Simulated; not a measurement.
Wanted: a high index with no absorption in the visible (onset over 3.2 eV), as computed with an electronic-structure code, r2SCAN, independent particles, without spin-orbit coupling.

Question: Which candidate fits best?
A. SiO2 (P4_12_12)
B. Bi2Se3 (R-3m)
C. AlN (P6_3mc)
D. Cs2CdCl4 (I4/mmm)
E. CuI (F-43m)

Answer: C. AlN: onset 5.04 eV, n(1550 nm) = 2.04, ε∞ 4.15/4.29; Cs2CdCl4: onset 4.62 eV, n(1550 nm) = 1.72, ε∞ 2.95/2.97; CuI: onset 1.69 eV, n(1550 nm) = 2.46, ε∞ 5.90; SiO2: onset 8.08 eV, n(1550 nm) = 1.49, ε∞ 2.22/2.24; Bi2Se3: onset 0.96 eV, n(1550 nm) = 4.70, ε∞ 19.59/18.12. Onset means α over 10⁴ cm⁻¹ along the first axis, or the direct gap if that lies higher, at a semilocal gap, which is as a rule too small; an indirect gap lets a real crystal absorb weakly lower down.

Wall times in the study that this comes from, which may hold more runs than are used here, on shared hosts:

| run | level | formula | atoms | k-mesh | cutoff | dense mesh | hardware | wall time |
| --- | --- | --- | --- | --- | --- | --- | --- | --- |
| SCF and bands | PBE | Cs2CdCl4 | 7 | 6×6×6 | 420 eV | – | 4 threads of Intel Xeon Platinum 8488C (Sapphire Rapids) | 13 s |
| SCF and optical response | r2SCAN | Cs2CdCl4 | 7 | 6×6×6 | 500 eV | 6×6×6 | 4 threads of Intel Xeon Platinum 8488C (Sapphire Rapids) | 1.7 min |
| SCF and bands | PBE | CuI | 2 | 6×6×6 | 420 eV | – | 4 threads of Arm Neoverse V1 | 1.9 s |
| SCF and optical response | r2SCAN | CuI | 2 | 6×6×6 | 500 eV | 8×8×8 | 4 threads of Arm Neoverse V1 | 22 s |
| SCF and bands | PBE | AlN | 4 | 8×8×5 | 420 eV | – | 4 threads of Intel Xeon Platinum 8375C at 2.90GHz (Ice Lake) | 0.77 s |
| SCF and optical response | r2SCAN | AlN | 4 | 8×8×5 | 500 eV | 9×9×5 | 4 threads of Intel Xeon Platinum 8375C at 2.90GHz (Ice Lake) | 14 s |
| SCF and bands | PBE | SiO2 | 12 | 5×5×4 | 420 eV | – | 4 threads of AMD EPYC 9R14 (Zen 4) | 6.3 s |
| SCF and optical response | r2SCAN | SiO2 | 12 | 5×5×4 | 500 eV | 4×4×4 | 4 threads of AMD EPYC 9R14 (Zen 4) | 49 s |
| SCF and bands | PBE | Bi2Se3 | 5 | 6×6×6 | 420 eV | – | 4 threads of Arm Neoverse V1 | 6.6 s |
| SCF and optical response | r2SCAN | Bi2Se3 | 5 | 6×6×6 | 500 eV | 6×6×6 | 4 threads of Arm Neoverse V1 | 5.1 min |
